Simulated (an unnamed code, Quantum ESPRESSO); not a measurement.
# TiTe2 (P-3m1): zone-centre phonons, part 2 of 3

Wanted: the vibrations of TiTe2 (P-3m1) at Γ, by two programs.

Quantum ESPRESSO 7.5; DFT LDA, scalar-relativistic, plane waves, GBRV ultrasoft pseudopotentials.

So far. Step 4 (Relaxation): Little changed from the start: no atom moved by 0.005 Å and no cell edge by 0.1 %. Step 5 (Self-consistent run for the response): The cell stands at -0.010 GPa, close enough for phonons. The relaxed cell has a = 3.676, c = 6.323 Å (conventional setting).

## 6. Zone-centre response

At q = 0 one unit cell holds all displacements; symmetry groups them into irreducible representations that are solved one by one. With smeared occupations no response to a homogeneous field can be asked.

The input, ph.in:

```
phonons
&INPUTPH
  prefix       = 'x'
  outdir       = './tmp'
  fildyn       = 'g.dyn'
  tr2_ph       = 1.0d-18
  alpha_mix(1) = 0.4
  nmix_ph      = 8
/
0.000000000000 0.000000000000 0.000000000000
```

The run is started by

```console
$ OMP_NUM_THREADS=1 mpirun -n 8 ph.x -nk 8 -in ph.in > ph.out
```

Log:

```text
[banners, grids, parts of the stress and lines that vanish by symmetry left out]
[banner, memory and clock lines left out]
Program PHONON v.7.5

     ./tmp/x.save/

     IMPORTANT: XC functional enforced from input :
     Exchange-correlation= PZ
                           (   1   1   0   0   0   0   0)
     Any further DFT definition will be discarded
     Please, verify this is what you really want

     G-vector sticks info

     Check: negative core charge=   -0.000001

     negative rho (up, down):  8.493E-04 0.000E+00
     Reading collected, re-writing distributed wavefunctions in ./tmp/

     Number and degeneracy of irreps per q-point
       N         xq(1)         xq(2)         xq(3)   N irreps
       1   0.000000000   0.000000000   0.000000000       6
        1   2   1   1   2   2

     Calculation of q =    0.0000000   0.0000000   0.0000000

     phonons

     bravais-lattice index     =            4
     lattice parameter (alat)  =       6.9458  a.u.
     unit-cell volume          =     499.2481 (a.u.)^3
     number of atoms/cell      =            3
     number of atomic types    =            2
     kinetic-energy cut-off    =      40.0000  Ry
     charge density cut-off    =     240.0000  Ry
     convergence threshold     =      1.0E-18
     beta                      =       0.4000
     number of iterations used =            8
     Exchange-correlation= PZ
                           (   1   1   0   0   0   0   0)

     celldm(1)=    6.94581  celldm(2)=    0.00000  celldm(3)=    1.72035
     celldm(4)=    0.00000  celldm(5)=    0.00000  celldm(6)=    0.00000

     crystal axes: (cart. coord. in units of alat)
               a(1) = (  1.0000  0.0000  0.0000 )
               a(2) = ( -0.5000  0.8660  0.0000 )
               a(3) = (  0.0000  0.0000  1.7203 )

     reciprocal axes: (cart. coord. in units 2 pi/alat)
               b(1) = (  1.0000  0.5774 -0.0000 )
               b(2) = (  0.0000  1.1547  0.0000 )
               b(3) = (  0.0000 -0.0000  0.5813 )

     Atoms inside the unit cell:

     Cartesian axes

     site n.  atom      mass           positions (alat units)
        1  Ti     47.8670   tau(    1) = (    0.00000    0.00000    0.00000  )
        2  Te    127.6000   tau(    2) = (    0.50000    0.28868    0.46380  )
        3  Te    127.6000   tau(    3) = (   -0.00000    0.57735    1.25655  )

     Computing dynamical matrix for
                    q = (   0.0000000   0.0000000   0.0000000 )

     13 Sym.Ops. (with q -> -q+G )

     G cutoff =  293.2904  (  31259 G-vectors)     FFT grid: ( 36, 36, 60)
     G cutoff =  195.5270  (  16945 G-vectors)  smooth grid: ( 27, 27, 50)

     number of k points=   100  Marzari-Vanderbilt smearing, width (Ry)=  0.0200

     PseudoPot. # 1 for Ti read from file:
     ./pseudo/Ti.upf
     Pseudo is Ultrasoft + core correction, Zval = 12.0
     Using radial grid of  851 points,  6 beta functions with:
                l(1) =   0
                l(2) =   0
                l(3) =   1
                l(4) =   1
                l(5) =   2
                l(6) =   2
     Q(r) pseudized with  6 coefficients,  rinner =    1.000   1.000   1.000
                                                       1.000   1.000

     PseudoPot. # 2 for Te read from file:
     ./pseudo/Te.upf
     Pseudo is Ultrasoft + core correction, Zval =  6.0
     Using radial grid of  891 points,  5 beta functions with:
                l(1) =   0
                l(2) =   0
                l(3) =   1
                l(4) =   1
                l(5) =   2
     Q(r) pseudized with  6 coefficients,  rinner =    1.800   1.800   1.800
                                                       1.800   1.800

     Mode symmetry, D_3d (-3m)  point group:

     Atomic displacements:
     There are    6 irreducible representations

     Representation     1      1 modes -  To be done

     Representation     2      2 modes -  To be done

     Representation     3      1 modes -  To be done

     Representation     4      1 modes -  To be done

     Representation     5      2 modes -  To be done

     Representation     6      2 modes -  To be done

     Alpha used in Ewald sum =   2.3000

     negative rho (up, down):  8.493E-04 0.000E+00

     Representation #   1 mode #   1

     Self-consistent Calculation

     Pert. #  1: Fermi energy shift (Ry) =    -5.1098E-01     0.0000E+00

      iter #   1   av.it.:   7.5
      thresh= 1.000E-02 alpha_mix =  0.400 |ddv_scf|^2 =  7.182E-05

     Pert. #  1: Fermi energy shift (Ry) =     1.4676E+00     0.0000E+00

      iter #   2   av.it.:  13.3
      thresh= 8.475E-04 alpha_mix =  0.400 |ddv_scf|^2 =  4.300E-04

     Pert. #  1: Fermi energy shift (Ry) =    -2.2291E-01     0.0000E+00

      iter #   3   av.it.:  11.6
      thresh= 2.074E-03 alpha_mix =  0.400 |ddv_scf|^2 =  6.603E-06

     Pert. #  1: Fermi energy shift (Ry) =    -1.8250E-02     0.0000E+00

      iter #   4   av.it.:  11.5
      thresh= 2.570E-04 alpha_mix =  0.400 |ddv_scf|^2 =  6.792E-09

     Pert. #  1: Fermi energy shift (Ry) =    -1.5771E-02     0.0000E+00

      iter #   5   av.it.:  13.1
      thresh= 8.241E-06 alpha_mix =  0.400 |ddv_scf|^2 =  7.736E-10

     Pert. #  1: Fermi energy shift (Ry) =    -1.3268E-02     0.0000E+00

      iter #   6   av.it.:  12.6
      thresh= 2.781E-06 alpha_mix =  0.400 |ddv_scf|^2 =  2.456E-11

     Pert. #  1: Fermi energy shift (Ry) =    -1.4441E-02     0.0000E+00

      iter #   7   av.it.:  13.0
      thresh= 4.956E-07 alpha_mix =  0.400 |ddv_scf|^2 =  1.026E-13

     Pert. #  1: Fermi energy shift (Ry) =    -1.4452E-02     0.0000E+00

      iter #   8   av.it.:  13.0
      thresh= 3.203E-08 alpha_mix =  0.400 |ddv_scf|^2 =  1.912E-14

     Pert. #  1: Fermi energy shift (Ry) =    -1.4451E-02     0.0000E+00

      iter #   9   av.it.:  13.0
      thresh= 1.383E-08 alpha_mix =  0.400 |ddv_scf|^2 =  7.789E-16

     Pert. #  1: Fermi energy shift (Ry) =    -1.4449E-02     0.0000E+00

      iter #  10   av.it.:  13.5
      thresh= 2.791E-09 alpha_mix =  0.400 |ddv_scf|^2 =  2.562E-17

     Pert. #  1: Fermi energy shift (Ry) =    -1.4450E-02     0.0000E+00

      iter #  11   av.it.:  12.6
      thresh= 5.062E-10 alpha_mix =  0.400 |ddv_scf|^2 =  1.601E-18

     Pert. #  1: Fermi energy shift (Ry) =    -1.4450E-02     0.0000E+00

      iter #  12   av.it.:  13.3
      thresh= 1.265E-10 alpha_mix =  0.400 |ddv_scf|^2 =  3.133E-20

     End of self-consistent calculation

     Convergence has been achieved

     Representation #   2 modes #   2   3

     Self-consistent Calculation
      iter #   1   av.it.:   5.7
      thresh= 1.000E-02 alpha_mix =  0.400 |ddv_scf|^2 =  2.205E-08
      iter #   2   av.it.:  13.8
      thresh= 1.485E-05 alpha_mix =  0.400 |ddv_scf|^2 =  5.261E-09
[...]
End of self-consistent calculation

     Convergence has been achieved

     Representation #   3 mode #   4

     Self-consistent Calculation
[...]
End of self-consistent calculation

     Convergence has been achieved

     Representation #   4 mode #   5

     Self-consistent Calculation
[...]
End of self-consistent calculation

     Convergence has been achieved

     Representation #   5 modes #   6   7

     Self-consistent Calculation
[...]
End of self-consistent calculation

     Convergence has been achieved

     Representation #   6 modes #   8   9

     Self-consistent Calculation
[...]
iter #   4   av.it.:  14.9
      thresh= 4.371E-06 alpha_mix =  0.400 |ddv_scf|^2 =  5.395E-11
      iter #   5   av.it.:  14.5
      thresh= 7.345E-07 alpha_mix =  0.400 |ddv_scf|^2 =  2.056E-12
      iter #   6   av.it.:  14.5
      thresh= 1.434E-07 alpha_mix =  0.400 |ddv_scf|^2 =  1.965E-13
      iter #   7   av.it.:  15.2
      thresh= 4.432E-08 alpha_mix =  0.400 |ddv_scf|^2 =  2.047E-15
      iter #   8   av.it.:  14.8
      thresh= 4.524E-09 alpha_mix =  0.400 |ddv_scf|^2 =  3.229E-17
      iter #   9   av.it.:  13.9
      thresh= 5.683E-10 alpha_mix =  0.400 |ddv_scf|^2 =  5.323E-18
      iter #  10   av.it.:  15.0
      thresh= 2.307E-10 alpha_mix =  0.400 |ddv_scf|^2 =  3.618E-20

     End of self-consistent calculation

     Convergence has been achieved

     Number of q in the star =    1
     List of q in the star:
          1   0.000000000   0.000000000   0.000000000

     Diagonalizing the dynamical matrix

     q = (    0.000000000   0.000000000   0.000000000 )

 **************************************************************************
     freq (    1) =      -0.181636 [THz] =      -6.058728 [cm-1]
     freq (    2) =      -0.181636 [THz] =      -6.058728 [cm-1]
     freq (    3) =      -0.143555 [THz] =      -4.788477 [cm-1]
     freq (    4) =       3.118311 [THz] =     104.015660 [cm-1]
     freq (    5) =       3.118311 [THz] =     104.015660 [cm-1]
     freq (    6) =       4.524276 [THz] =     150.913616 [cm-1]
     freq (    7) =       5.661441 [THz] =     188.845334 [cm-1]
     freq (    8) =       5.661441 [THz] =     188.845334 [cm-1]
     freq (    9) =       8.561258 [THz] =     285.572835 [cm-1]
 **************************************************************************

     Mode symmetry, D_3d (-3m)  point group:

     freq (   1-   2) =         -6.1  [cm-1]   --> E_u  L_3'       I
     freq (   3-   3) =         -4.8  [cm-1]   --> A_2u L_2'       I
     freq (   4-   5) =        104.0  [cm-1]   --> E_g  L_3        R
     freq (   6-   6) =        150.9  [cm-1]   --> A_1g L_1        R
     freq (   7-   8) =        188.8  [cm-1]   --> E_u  L_3'       I
     freq (   9-   9) =        285.6  [cm-1]   --> A_2u L_2'       I
```

Read from the output:

- largest acoustic frequency at the zone centre before the sum rule: -6.06 cm⁻¹
- highest optical zone-centre mode (no LO-TO term): 285.6 cm⁻¹
- lowest optical zone-centre mode: 104.0 cm⁻¹

The acoustic modes at Γ come out as far as 6.1 cm⁻¹ from zero, where they should vanish, a small numerical error.

## 7. Modes with the sum rule

A rigid shift of the crystal must cost nothing, but grids and finite bases break this; the acoustic sum rule is imposed before the matrix is diagonalised again.

The input, dynmat.in:

```
&INPUT
  fildyn = 'g.dyn'
  asr    = 'crystal'
  fileig = 'dynmat.eig'
/
```

The run is started by

```console
$ dynmat.x -in dynmat.in > dynmat.out
```

Log:

```text
[banner, memory and clock lines left out]
Program DYNMAT v.7.5

     Reading Dynamical Matrix from file g.dyn
     ...Force constants read
     ...epsilon and Z* not read (not found on file)
     Acoustic Sum Rule: || Z*(ASR) - Z*(orig)|| =    0.000000E+00
     Acoustic Sum Rule: ||dyn(ASR) - dyn(orig)||=    4.344609E-04
     A direction for q was not specified:TO-LO splitting will be absent

     Polarizability (A^3 units)
     multiply by 1.000000 for Clausius-Mossotti correction
         0.000000    0.000000    0.000000
         0.000000    0.000000    0.000000
         0.000000    0.000000    0.000000

     IR activities are in (D/A)^2/amu units

# mode   [cm-1]    [THz]      IR
    1     -0.00   -0.0000    0.0000
    2      0.00    0.0000    0.0000
    3      0.00    0.0000    0.0000
    4    104.02    3.1183    0.0000
    5    104.02    3.1183    0.0000
    6    150.91    4.5243    0.0000
    7    188.86    5.6620    0.0000
    8    188.86    5.6620    0.0000
    9    285.58    8.5615    0.0000

[end of the log left out, with the tail of the file of modes that dynmat.x writes under the same name]
```

Unit eigenvectors of the mass-weighted matrix after the sum rule; no LO-TO term. The modes at Γ (shares of kinetic energy by element, %):

```tsv
mode	frequency (cm⁻¹)	symmetry	Ti %	Te %
1	0.0	acoustic	16	84
2	0.0	acoustic	16	84
3	0.0	acoustic	16	84
4	104.0	Eg	0	100
5	104.0	Eg	0	100
6	150.9	A1g	0	100
7	188.9	Eu	84	16
8	188.9	Eu	84	16
9	285.6	A2u	84	16
```

Displacements in mode 5 (104.0 cm⁻¹), the largest set to 1:
```
Ti1  0.00  0.00  0.00
Te2 -0.75  1.00  0.00
Te3  0.75 -1.00  0.00
```

Displacements in mode 9 (285.6 cm⁻¹), the largest set to 1:
```
Ti1  0.00  0.00  1.00
Te2  0.00  0.00 -0.19
Te3  0.00  0.00 -0.19
```

The rule moves no optical mode by more than 0.1 cm⁻¹.

## 8. Sum rules set otherwise: a sum rule for molecules or wires on a crystal

This rule also removes rotations, which suits molecules and not a crystal; it is tried to see the harm.

The input, dynmat.in:

```
&INPUT
  fildyn = 'g.dyn'
  asr    = 'zero-dim'
  fileig = 'dynmat.eig'
/
```

The run is started by

```console
$ dynmat.x -in dynmat.in > dynmat.out
```

Log:

```text
[banner, memory and clock lines left out]
Program DYNMAT v.7.5

     Reading Dynamical Matrix from file g.dyn
     ...Force constants read
     ...epsilon and Z* not read (not found on file)
     Acoustic Sum Rule: || Z*(ASR) - Z*(orig)|| =    0.000000E+00
     Acoustic Sum Rule: ||dyn(ASR) - dyn(orig)||=    3.192246E-01
     A direction for q was not specified:TO-LO splitting will be absent

     Polarizability (A^3 units)
     multiply by 1.000000 for Clausius-Mossotti correction
         0.000000    0.000000    0.000000
         0.000000    0.000000    0.000000
         0.000000    0.000000    0.000000

     IR activities are in (D/A)^2/amu units

# mode   [cm-1]    [THz]      IR
    1     -0.00   -0.0000    0.0000
    2     -0.00   -0.0000    0.0000
    3     -0.00   -0.0000    0.0000
    4      0.00    0.0000    0.0000
    5      0.00    0.0000    0.0000
    6      0.00    0.0000    0.0000
    7    127.16    3.8122    0.0000
    8    155.57    4.6639    0.0000
    9    265.99    7.9742    0.0000

[end of the log left out, with the tail of the file of modes that dynmat.x writes under the same name]
```

The run ended normally, but on settings that are not sound.

The fault: a sum rule for molecules or wires on a crystal; 3 optical modes are projected out to zero frequency, as if they were rotations.

For a crystal the rule has to be 'simple' or 'crystal'.

Zone-centre frequencies as printed; negative means imaginary. Modes:

```tsv
mode	frequency (cm⁻¹)
1	0
2	0
3	0
4	0
5	0
6	0
7	127.2
8	155.6
9	266
```

## 9. Sum rules set otherwise (asr no)

Without the rule the raw error of the acoustic modes shows.

The input, dynmat.in:

```
&INPUT
  fildyn = 'g.dyn'
  asr    = 'no'
  fileig = 'dynmat.eig'
/
```

The run is started by

```console
$ dynmat.x -in dynmat.in > dynmat.out
```

Log:

```text
[banner, memory and clock lines left out]
Program DYNMAT v.7.5

     Reading Dynamical Matrix from file g.dyn
     ...Force constants read
     ...epsilon and Z* not read (not found on file)
     A direction for q was not specified:TO-LO splitting will be absent

     Polarizability (A^3 units)
     multiply by 1.000000 for Clausius-Mossotti correction
         0.000000    0.000000    0.000000
         0.000000    0.000000    0.000000
         0.000000    0.000000    0.000000

     IR activities are in (D/A)^2/amu units

# mode   [cm-1]    [THz]      IR
    1     -6.06   -0.1816    0.0000
    2     -6.06   -0.1816    0.0000
    3     -4.79   -0.1436    0.0000
    4    104.02    3.1183    0.0000
    5    104.02    3.1183    0.0000
    6    150.91    4.5243    0.0000
    7    188.85    5.6614    0.0000
    8    188.85    5.6614    0.0000
    9    285.57    8.5613    0.0000

[cm-1]
[end of the log left out, with the tail of the file of modes that dynmat.x writes under the same name]
```

Zone-centre frequencies as printed; negative means imaginary. Modes:

```tsv
mode	frequency (cm⁻¹)
1	-6.06
2	-6.06
3	-4.79
4	104
5	104
6	150.9
7	188.8
8	188.8
9	285.6
```

Against the first rule no mode moves by more than 6.1 cm⁻¹.

(Continued in part 3 of 3.)

[Host names and launcher messages were left out of these logs when they were recorded.]

[Logs are printed without paths, hosts, clocks, repeated set-up lines and the standing remarks that a program may print on its own settings, such as how far it seeks lower states.]

[Hosts, paths, dates, database ids (printed as entryN), source tags and the programs' standing remarks are cut or masked in the printed files.]
